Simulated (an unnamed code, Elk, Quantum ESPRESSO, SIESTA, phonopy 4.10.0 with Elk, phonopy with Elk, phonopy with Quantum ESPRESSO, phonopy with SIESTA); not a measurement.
# GaSb (F-43m): modes at Γ in several programs, part 2 of 2

Wanted: relaxed cell and Γ modes of GaSb (F-43m), from more than one program.

Quantum ESPRESSO 7.5; DFT LDA, scalar-relativistic, plane waves, JTH PAW pseudopotentials (first level; the others are named where they enter).

So far, highest optical zone-centre mode (no LO-TO term) (cm⁻¹): step 5 (force constants by phonopy, Quantum ESPRESSO LDA (own cell)) 224; step 8 (force constants by phonopy, SIESTA LDA SZP (own cell)) 243.

The database entry behind the starting cell differs from later determinations by our own check (about 0.4 % long), so it need not match the best structure at ambient conditions.

### Step 10. Displaced cells, Elk LDA

An all-electron basis needs no pseudopotential; its forces carry a basis error. Each shift is made both ways, which removes forces left at rest.

This step: DFT LDA, all-electron LAPW, scalar-relativistic valence (Elk 11.2.3 (patched)).

Input file forces.py:

```python
import os
import numpy as np
from ase.io import read, write
from ase.calculators.elk import ELK, ElkProfile
from glob import glob

def calculator(label):
    return ELK(profile=ElkProfile(command='elk', sppath=os.path.abspath('species') + '/'), directory=label, tasks=[0], xctype=3, ngridk=np.array((12, 12, 12)),
               rgkmax=7.5, gmaxvr=14.0, lmaxo=8, lmaxapw=10, stype=3, swidth=0.00367, epspot=1e-8, epsengy=1e-6, maxscl=200, mixtype=3, nempty=6)

forces = []
for name in sorted(glob('POSCAR-*')):
    atoms = read(name, format='vasp')
    atoms.calc = calculator(name.replace('POSCAR', 'disp'))
    forces.append(atoms.get_forces())
    print(name, 'energy', round(atoms.get_potential_energy(), 6), 'eV  largest force', round(float(abs(forces[-1]).max()), 5), 'eV/A', flush=True)
np.save('forces.npy', np.array(forces))
```

Input file POSCAR:

```
Ga Sb
 1.0000000000000000
     0.0000000000000000    3.0233943000000023    3.0233943000000005
     3.0233943000000010    0.0000000000000000    3.0233943000000001
     3.0233943000000010    3.0233943000000019    0.0000000000000000
 Ga  Sb 
   1   1
Direct
  0.0000000000000000  0.0000000000000000 -0.0000000000000000
  0.2500000000000001  0.2500000000000001  0.2500000000000000
```

Input file displace.py:

```python
import phonopy
from phonopy.interface.calculator import read_crystal_structure, write_supercells_with_displacements

cell, info = read_crystal_structure('POSCAR', interface_mode='vasp')
ph = phonopy.Phonopy(cell, supercell_matrix=[1, 1, 1], primitive_matrix='P')
ph.generate_displacements(distance=0.03, is_plusminus=True)
write_supercells_with_displacements('vasp', ph.supercell, ph.supercells_with_displacements)
ph.save('phonopy_disp.yaml')
print(len(ph.supercells_with_displacements), 'displaced supercells of', len(ph.supercell), 'atoms')
```

On the command line:

```bash
$ python displace.py
$ OMP_NUM_THREADS=2 python forces.py
```

Numbers from this step:

```
net force left over, by displaced cell : 0, 0, 0, 0 eV/Å
```

The largest force component is 0.18 eV/Å.

### Step 11. Force constants by phonopy, Elk LDA

Input file phonons.py:

```python
import numpy as np
import phonopy

ph = phonopy.load('phonopy_disp.yaml', produce_fc=False, is_nac=False)
f = np.load('forces.npy')
ph.forces = f - f.mean(axis=1, keepdims=True)
ph.produce_force_constants()
ph.symmetrize_force_constants()
ph.run_qpoints([[0, 0, 0]])
print('THz', np.round(ph.qpoints.frequencies[0], 3))
ph.set_irreps([0, 0, 0], degeneracy_tolerance=0.05)
ph.show_irreps()
```

On the command line:

```bash
$ python phonons.py
```

Worked out from the results:

* highest optical zone-centre mode (no LO-TO term): 227.0 cm⁻¹
* lowest optical zone-centre mode: 227.0 cm⁻¹

No LO-TO term; unit eigenvectors of the mass-weighted matrix. The modes at Γ (shares of kinetic energy by element, %):

```
mode  frequency (cm⁻¹)  symmetry  Ga %  Sb %
   1               0.0        T2    36    64
   2               0.0        T2    36    64
   3               0.0        T2    36    64
   4             227.0        T2    64    36
   5             227.0        T2    64    36
   6             227.0        T2    64    36
```

The highest optical mode goes from 224.4 cm⁻¹ in the first level to 227.0 cm⁻¹ in the same cell.

### Step 12. The two compared: Quantum ESPRESSO LDA JTH PAW 50 (own cell) and Elk LDA

Modes are paired by rank here, not by symmetry.

Worked out from the results:

```yaml
root_mean_square_difference: 2.63 cm⁻¹
largest_difference: 2.63 cm⁻¹
```

Mode numbers are those of the first run; the acoustic modes at Γ are left out. Frequencies side by side, by row:

```
q (reciprocal lattice)  mode  Quantum ESPRESSO LDA JTH PAW 50 (own cell) (cm⁻¹)  Elk LDA (cm⁻¹)
                 0 0 0     4                                              224.4             227
                 0 0 0     5                                              224.4             227
                 0 0 0     6                                              224.4             227
```

The largest difference on the solved modes is 2.6 cm⁻¹, 1.2 % of the first level's highest frequency.

### Step 13. The ladder

Results are set side by side.

Optical modes at the zone centre, no LO-TO term. Levels:

```
                                     level  volume (Å³/atom)  highest (cm⁻¹)  median (cm⁻¹)  lowest optical (cm⁻¹)  imaginary modes
Quantum ESPRESSO LDA JTH PAW 50 (own cell)             27.64           224.4          224.4                  224.4                0
                 SIESTA LDA SZP (own cell)             28.56           243.3          243.3                  243.3                0
                                   Elk LDA             27.64             227            227                    227                0
```

The highest mode spans 224.4 to 243.3 cm⁻¹ over the rows.

### Step 14. Summary of results

```json
{"space group after relaxation": "F-43m", "highest and lowest optical mode, Quantum ESPRESSO LDA JTH PAW 50 (own cell)": "224 and 224 cm⁻¹", "highest and lowest optical mode, SIESTA LDA SZP (own cell)": "243 and 243 cm⁻¹", "highest and lowest optical mode, Elk LDA": "227 and 227 cm⁻¹", "highest optical zone-centre mode (no LO-TO term) (first level)": "224.4 cm⁻¹"}
```

What this shows: With Quantum ESPRESSO LDA the optical modes of GaSb at the zone centre lie at 224 cm⁻¹, so it is stable at Γ. In the first level's cell, Elk LDA misses Quantum ESPRESSO LDA JTH PAW 50 by 1.2 % of its highest frequency (root mean square). Each in its own relaxed cell, SIESTA LDA SZP misses Quantum ESPRESSO LDA JTH PAW 50 by 8.4 % of its highest frequency (root mean square). SIESTA LDA SZP (own cell) and Elk LDA stand 7.2 % apart by the same measure. Elk is the one all-electron program here; Quantum ESPRESSO LDA JTH PAW 50 (own cell) comes nearest to it, within 1.2 %. Where modes are paired by rank, a crossing of modes can hide larger changes than these shares show. No row of the table has an imaginary mode at the zone centre; other wavevectors were not solved. These are harmonic frequencies at zero temperature: anharmonic shifts and linewidths and thermal expansion are left out. Spin-orbit coupling is left out, which can matter for the heavy elements here. The functional closes or nearly closes the gap here, so the crystal was run with smearing as for a metal, whatever it is in nature. The unnamed code's run uses PAW files made for PBE under another functional. The electrons are smeared by 0.1 eV in the forces, which acts like an electron temperature; in a metal or semimetal, modes can move by several per cent with it and with the k mesh.

[Host names and launcher messages were left out of these logs when they were recorded.]

[Logs are printed without paths, hosts, clocks, repeated set-up lines and the standing remarks that a program may print on its own settings, such as how far it seeks lower states.]

[Hosts, paths, dates, database ids (printed as entryN), source tags and the programs' standing remarks are cut or masked in the printed files.]
